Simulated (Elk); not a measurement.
# BaO: convergence and level of theory in optics

Settings are changed, step by step, from a base run on BaO. The cell comes from an older database entry, whose edges can differ from later determinations, mostly by under a per cent.

Method: DFT, PBE, all-electron APW+lo, Dirac cores, scalar-relativistic bands, independent-particle optical response without local fields, in Elk 11.2.3 (patched build).

The database entry behind the starting cell differs from later determinations by our own check (about 0.7 % short), so it need not match the best structure at ambient conditions.

## Step 1: Set-up

It takes space group Fm-3m (No. 225, cubic). The conventional cell has a = 5.500 Å, b = 5.500 Å, c = 5.500 Å, α = 90.00°, β = 90.00°, γ = 90.00°. Nearest to Ba lie 6 O at 2.75 Å. O has 6 Ba at 2.75 Å nearest. Farther neighbours and most contacts between anions are not listed.

Coordinates:

```cif
data_structure
_symmetry_space_group_name_H-M 'P 1'
_symmetry_Int_Tables_number 1
_cell_length_a 3.8891
_cell_length_b 3.8891
_cell_length_c 3.8891
_cell_angle_alpha 60.000
_cell_angle_beta 60.000
_cell_angle_gamma 60.000
_cell_volume 41.59
loop_
_atom_site_label
_atom_site_type_symbol
_atom_site_fract_x
_atom_site_fract_y
_atom_site_fract_z
_atom_site_occupancy
Ba1 Ba 0.00000 0.00000 0.00000 1
O2 O 0.50000 0.50000 0.50000 1
```

## Step 2: Ground state

First the ground state: is it a metal or has it a gap?

This step: DFT, PBE, all-electron APW+lo, Dirac cores, scalar-relativistic bands, ground state (Elk 11.2.3 (patched build)).

Contents of elk.in:

```
tasks
  0
  120

xctype
  20

nempty
  14

lorbcnd
  .true.

rgkmax
  7.0

swidth
  0.0018375

maxscl
  100

epsengy
  1e-05

sppath
  './'

avec
  0.000000000000 5.196746842721 5.196746842721
  5.196746842721 0.000000000000 5.196746842721
  5.196746842721 5.196746842721 0.000000000000

atoms
  2
  'Ba.in'
  1
  0.000000000000 0.000000000000 0.000000000000   0.000 0.000 0.000
  'O.in'
  1
  0.500000000000 0.500000000000 0.500000000000   0.000 0.000 0.000

ngridk
  11 11 11
```

Run with:

```bash
$ OMP_NUM_THREADS=4 elk
```

Numbers of over 12 decimals in the logs are rounded to 6 here.

What it wrote:

```text
┌─────────────────────────┐
│ Elk code version 11.2.3 │
└─────────────────────────┘

All units are atomic (Hartree, Bohr, etc.)

┌─────────────────────────────────────────────────┐
│ Ground-state run starting from atomic densities │
└─────────────────────────────────────────────────┘

Lattice vectors :
   0.000000000       5.196746843       5.196746843
   5.196746843       0.000000000       5.196746843
   5.196746843       5.196746843       0.000000000

Reciprocal lattice vectors :
 -0.6045306321      0.6045306321      0.6045306321
[...]
Charges :
 core                        :    38.00000000
 valence                     :    26.00000000
 interstitial                :    2.615615212
 muffin-tins (core leakage)
  species : 1 (Ba)
   atom 1                    :    53.78323840     (  0.5104364639E-05)
  species : 2 (O)
   atom 1                    :    7.601146391     ( -0.2725917043E-06)
 total in muffin-tins        :    61.38438479
 total calculated charge     :    64.00000465
 total charge                :    64.00000000
 error                       :   0.4647772343E-05

┌──────────────────────────────┐
│ Self-consistent loop stopped │
└──────────────────────────────┘

Wrote STATE.OUT
[key lines of the parts left out:]
total energy                :     -8214.7300713990
```

Run time: 12 s. Hardware: 4 threads of Arm Neoverse V2, shared host; peak memory 0.12 GiB; 35 s of CPU time.

Numbers from this step:

| Item | Value |
| --- | --- |
| total energy | -8215 Ha |
| Fermi energy | 7.225 eV |
| DOS at the Fermi level | 2.21e-9 states/eV/cell |
| gap on the k-mesh | 2.045 eV |
| direct gap on the mesh | 2.141 eV |

There is a gap, 2.05 eV on this mesh (points off the mesh can give less), so no carriers' term is needed.

## Step 3: Independent particles

The spectrum is a sum over vertical transitions between filled and empty bands at the fixed density, so many empty bands are needed.

This step: DFT, PBE, all-electron APW+lo, Dirac cores, scalar-relativistic bands, independent-particle optical response without local fields (Elk 11.2.3 (patched build)).

elk.in: that of step 2 with these lines changed.

```diff
@@ -1,4 +1,6 @@
 tasks
-  0
-  120
+  121
+
+optcomp
+  1 1
 
@@ -17,9 +19,7 @@
 swidth
-  0.0018375
+  0.0036749
 
-maxscl
-  100
-
-epsengy
-  1e-05
+wplot
+  400 100 0
+  0.0 0.80849
```

Run with:

```bash
$ OMP_NUM_THREADS=4 elk
```

What it wrote:

```text
┌─────────────────────────────────┐
│ Elk code version 11.2.3 started │
└─────────────────────────────────┘

Info(readinput): the functional depends on the density's gradient
 muffin-tin radial points multiplied by    2.00000
 (not where nrmtscf is given)

┌────────────────────┐
│ Current task : 121 │
└────────────────────┘

Info(dielectric):
 dielectric tensor written to EPSILON_ij.OUT
 optical conductivity written to SIGMA_ij.OUT
 for components
  i = 1, j = 1

┌──────────────────┐
│ Elk code stopped │
└──────────────────┘
```

It took 2 s on 4 threads; peak memory 0.03 GiB; 8 s of CPU time.

Read-outs, printed or worked out from the files:

| Item | Value |
| --- | --- |
| electronic dielectric constant ε∞, mean over x, y and z (by symmetry where fewer were run) | 4.301 |
| main peak of Im epsilon, first axis | 7.977 eV |

The Im ε, E ∥ x has structure finer than the step of the table below, so its rows give means over 0.5 eV, whole bins alone (the curve runs from 0 to 21.9 eV). Peaks (eV: height): 6.77: 5.43, 7.98: 6.42, 8.53: 5.08, 14.74: 3.01, 16.45: 3.39, 18.48: 3.43, 20.13: 2.54.

Values under the direct gap are tails of Lorentzian lines. The Im ε, E ∥ x by photon energy; means over each step:

photon energy (eV), Im ε, E ∥ x and a bar:
```
      0.5       0.01 
      1.0       0.02 
      1.5       0.03 
      2.0       0.10 
      2.5       0.54 ###
      3.0       0.73 ####
      3.5       0.80 ####
      4.0       1.05 ######
      4.5       1.27 #######
      5.0       1.71 #########
      5.5       2.28 ############
      6.0       3.13 #################
      6.5       4.45 ########################
      7.0       4.51 ########################
      7.5       5.46 #############################
      8.0       5.62 ##############################
      8.5       4.43 ########################
      9.0       3.87 #####################
      9.5       2.80 ###############
     10.0       2.06 ###########
     10.5       1.79 ##########
     11.0       1.86 ##########
     11.5       1.42 ########
     12.0       0.97 #####
     12.5       0.82 ####
     13.0       1.27 #######
     13.5       1.82 ##########
     14.0       2.54 ##############
     14.5       2.95 ################
     15.0       2.83 ###############
     15.5       2.63 ##############
     16.0       2.10 ###########
     16.5       2.91 ###############
     17.0       2.42 #############
     17.5       2.35 #############
     18.0       2.74 ###############
     18.5       3.16 #################
     19.0       2.33 ############
     19.5       1.79 ##########
     20.0       2.15 ###########
     20.5       1.74 #########
     21.0       1.49 ########
     21.5       1.57 ########
```

## Step 4: RPA with local fields

The induced potential is part of this response.

This step: DFT, PBE, all-electron APW+lo, Dirac cores, scalar-relativistic bands, RPA, optical limit (Elk 11.2.3 (patched build)).

elk.in: that of step 3 with these lines changed.

```diff
@@ -1,3 +1,9 @@
 tasks
-  121
+  320
+
+fxctype
+  1
+
+gmaxrf
+  2.2
```

Run with:

```bash
$ OMP_NUM_THREADS=4 elk
```

What it wrote:

```text
┌─────────────────────────────────┐
│ Elk code version 11.2.3 started │
└─────────────────────────────────┘

Info(readinput): the functional depends on the density's gradient
 muffin-tin radial points multiplied by    2.00000
 (not where nrmtscf is given)

┌────────────────────┐
│ Current task : 320 │
└────────────────────┘

Info(tddftlr):
 Dielectric tensor written to EPSILON_TDDFT_ij.OUT
 Inverse written to EPSINV_TDDFT_ij.OUT
 Macroscopic part written to EPSM_TDDFT_ij.OUT
 for components
  i = 1, j = 1

 Faraday angle parameters Δδ and Δβ written to FARADAY.OUT
 MOKE Kerr angle written to KERR_TDDFT.OUT
 Magnetic linear dichroism (MLD) spectrum written to MLD.OUT

 Note that the q-vector is zero and therefore the head of the
 tensor is a 3 × 3 matrix and the wings are 3 × ngrf matrices

┌──────────────────┐
│ Elk code stopped │
└──────────────────┘
```

Wall time 6.8 min (4 threads); peak memory 0.1 GiB; 24 min of CPU time.

Numbers from this step:

| Quantity | Value |
| --- | --- |
| electronic dielectric constant ε∞, mean over x, y and z (by symmetry where fewer were run) | 3.879 |
| main peak of Im epsilon, first axis | 7.984 eV |

The runs together. The Im ε by photon energy; read off at these points:

```
photon energy (eV)  base run  RPA with local fields
              0.00         0                      -
              0.50   0.00787                0.00708
              1.00    0.0175                 0.0157
              1.50    0.0328                 0.0296
              2.00    0.0802                 0.0726
              2.50     0.449                  0.402
              3.00     0.598                  0.537
              3.50     0.834                  0.762
              4.00      1.29                   1.18
              4.50      1.11                  0.965
              5.00      1.54                   1.38
              5.50      2.20                   1.99
              6.00      3.64                   3.23
              6.50      4.54                   4.08
              6.77      5.40                   4.96
              7.00      4.19                   3.80
              7.50      5.42                   4.88
              7.65      6.24                   5.83
              8.00      6.26                   5.97
              8.50      5.05                   4.72
              9.00      3.88                   3.55
              9.50      2.69                   2.55
             10.00      1.80                   1.71
             10.50      1.87                   1.76
             11.00      1.95                   1.78
             11.50      1.46                   1.41
             12.00     0.908                  0.882
             12.50     0.789                  0.836
             13.00      1.22                   1.11
             13.50      1.78                   1.06
             14.00      2.54                   1.53
             14.50      2.89                   1.42
             15.00      2.74                   1.77
             15.50      2.59                   1.35
             16.00      1.89                   1.16
             16.50      3.29                   1.41
             17.00      2.48                   1.15
             17.50      2.16                   1.20
             18.00      2.49                   1.22
             18.50      3.43                   1.46
             19.00      2.53                   1.47
             19.50      1.83                   1.05
             20.00      2.23                  0.882
             20.50      1.77                   1.50
             21.00      1.48                   1.45
             21.50      1.53                   1.53
```

ε∞ goes from 4.30 to 3.88 and the main peak stays at 7.98 eV, at 30 times the base run's time with the bands' step included (this step alone took 6.8 min, against 2 s).

The most distinct maxima of the Im ε (base run) lie at 6.77, 7.98, 8.53, 16.45 and 18.48 eV, the highest at 7.98 eV. 

## Step 5: ALDA kernel

ALDA on top of RPA lets exchange and correlation respond too.

This step: DFT, PBE, all-electron APW+lo, Dirac cores, scalar-relativistic bands, linear-response TDDFT with the ALDA kernel, optical limit (Elk 11.2.3 (patched build)).

elk.in: that of step 4 with these lines changed.

```diff
@@ -4,3 +4,3 @@
 fxctype
-  1
+  3
```

Run with:

```bash
$ OMP_NUM_THREADS=4 elk
```

What it wrote:

```text
┌─────────────────────────────────┐
│ Elk code version 11.2.3 started │
└─────────────────────────────────┘

Info(readinput): the functional depends on the density's gradient
 muffin-tin radial points multiplied by    2.00000
 (not where nrmtscf is given)

┌────────────────────┐
│ Current task : 320 │
└────────────────────┘

Info(tddftlr):
 Dielectric tensor written to EPSILON_TDDFT_ij.OUT
 Inverse written to EPSINV_TDDFT_ij.OUT
 Macroscopic part written to EPSM_TDDFT_ij.OUT
 for components
  i = 1, j = 1

 Faraday angle parameters Δδ and Δβ written to FARADAY.OUT
 MOKE Kerr angle written to KERR_TDDFT.OUT
 Magnetic linear dichroism (MLD) spectrum written to MLD.OUT

 Note that the q-vector is zero and therefore the head of the
 tensor is a 3 × 3 matrix and the wings are 3 × ngrf matrices

┌──────────────────┐
│ Elk code stopped │
└──────────────────┘
```

It took 7 min on 4 threads; peak memory 0.09 GiB; 24 min of CPU time.

Numbers from this step:

* electronic dielectric constant ε∞, mean over x, y and z (by symmetry where fewer were run): 4.024
* main peak of Im epsilon, first axis: 7.978 eV

The Im ε has structure finer than the step of the table below, so its rows give means over 0.5 eV, whole bins alone (the curve runs from 0.0550 to 21.9 eV). Peaks (eV: height): RPA with local fields 6.77: 4.97, 7.98: 6.07, 8.53: 4.79, 14.96: 1.78; ALDA kernel 4.73: 2.22, 6.77: 5.32, 7.98: 5.88, 8.53: 4.57, 14.96: 2.06, 20.57: 2.06.

The runs together. Im ε against photon energy; means over each step:

```
photon energy (eV)  RPA with local fields  ALDA kernel
               0.5                0.00714      0.00779
               1.0                 0.0159       0.0174
               1.5                 0.0304       0.0333
               2.0                 0.0914        0.100
               2.5                  0.487        0.540
               3.0                  0.662        0.736
               3.5                  0.728        0.818
               4.0                  0.946         1.07
               4.5                   1.13         1.31
               5.0                   1.55         1.76
               5.5                   2.05         2.31
               6.0                   2.78         3.15
               6.5                   3.98         4.43
               7.0                   4.12         4.30
               7.5                   4.99         5.01
               8.0                   5.37         5.15
               8.5                   4.14         3.96
               9.0                   3.57         3.48
               9.5                   2.65         2.59
              10.0                   1.93         1.90
              10.5                   1.68         1.67
              11.0                   1.71         1.72
              11.5                   1.35         1.33
              12.0                  0.937        0.914
              12.5                  0.855        0.824
              13.0                   1.15         1.16
              13.5                   1.12         1.22
              14.0                   1.51         1.75
              14.5                   1.49         1.83
              15.0                   1.68         1.97
              15.5                   1.43         1.70
              16.0                   1.27         1.41
              16.5                   1.36         1.61
              17.0                   1.27         1.34
              17.5                   1.18         1.19
              18.0                   1.19         1.24
              18.5                   1.42         1.55
              19.0                   1.41         1.57
              19.5                   1.08         1.22
              20.0                  0.946         1.19
              20.5                   1.48         1.90
              21.0                   1.46         1.70
              21.5                   1.52         1.82
```

Against “RPA with local fields”: ε∞ goes from 3.88 to 4.02 and the main peak stays at 7.98 eV, at about the same cost with the bands' step included (this step alone took 7 min, against 6.8 min).

## Step 6: The ladder

Times include the step that made the bands; memory is that of the last step alone.

Times are for 4 threads of Arm Neoverse V2, shared host. Results by setting:

```
no.                    run  electronic dielectric constant ε∞, mean over x, y and z (by symmetry where fewer were run)  main peak of Im epsilon, first axis (eV)     time  memory (GiB)
  1  independent particles                                                                                       4.301                                     7.977     14 s          0.03
  2  RPA with local fields                                                                                       3.879                                     7.984    7 min           0.1
  3            ALDA kernel                                                                                       4.024                                     7.978  7.2 min          0.09
```

## Step 7: Outcome

```yaml
electronic_dielectric_constant_eps_infinity_mean_over_x_y_and_z_by_symmetry_where_fewer_were_run_independent_particles: 4.30
main_peak_of_im_epsilon_first_axis: 7.98 eV
```

ε∞ moves most in “RPA with local fields” (-10 %) and “ALDA kernel, local fields included” (-6 %). On the mesh the gap is 2.05 eV and the least direct gap 2.14 eV, so on this mesh the band edges lie at different points. Across the runs of step 6 the electronic dielectric constant ε∞, mean over x, y and z (by symmetry where fewer were run) runs from 3.88 (RPA with local fields) to 4.30 (independent particles), while the wall time spans a factor of 31. In the base spectrum excitons and phonon-assisted transitions are missing, and so are local fields; PBE gaps are as a rule too small, which pulls the onset down and ε∞ up. Spin-orbit coupling is left out although heavy atoms are present. The sum runs over mesh points, so small or evenly spaced maxima can still be ripples of the mesh.

[Machine, clock and banner lines and Python warnings are left out of the logs.]

[Logs are printed without paths, hosts, clocks, repeated set-up lines and the standing remarks that a program may print on its own settings, such as how far it seeks lower states.]

[Hosts, paths, dates, database ids (printed as entryN), source tags and the programs' standing remarks are cut or masked in the printed files.]
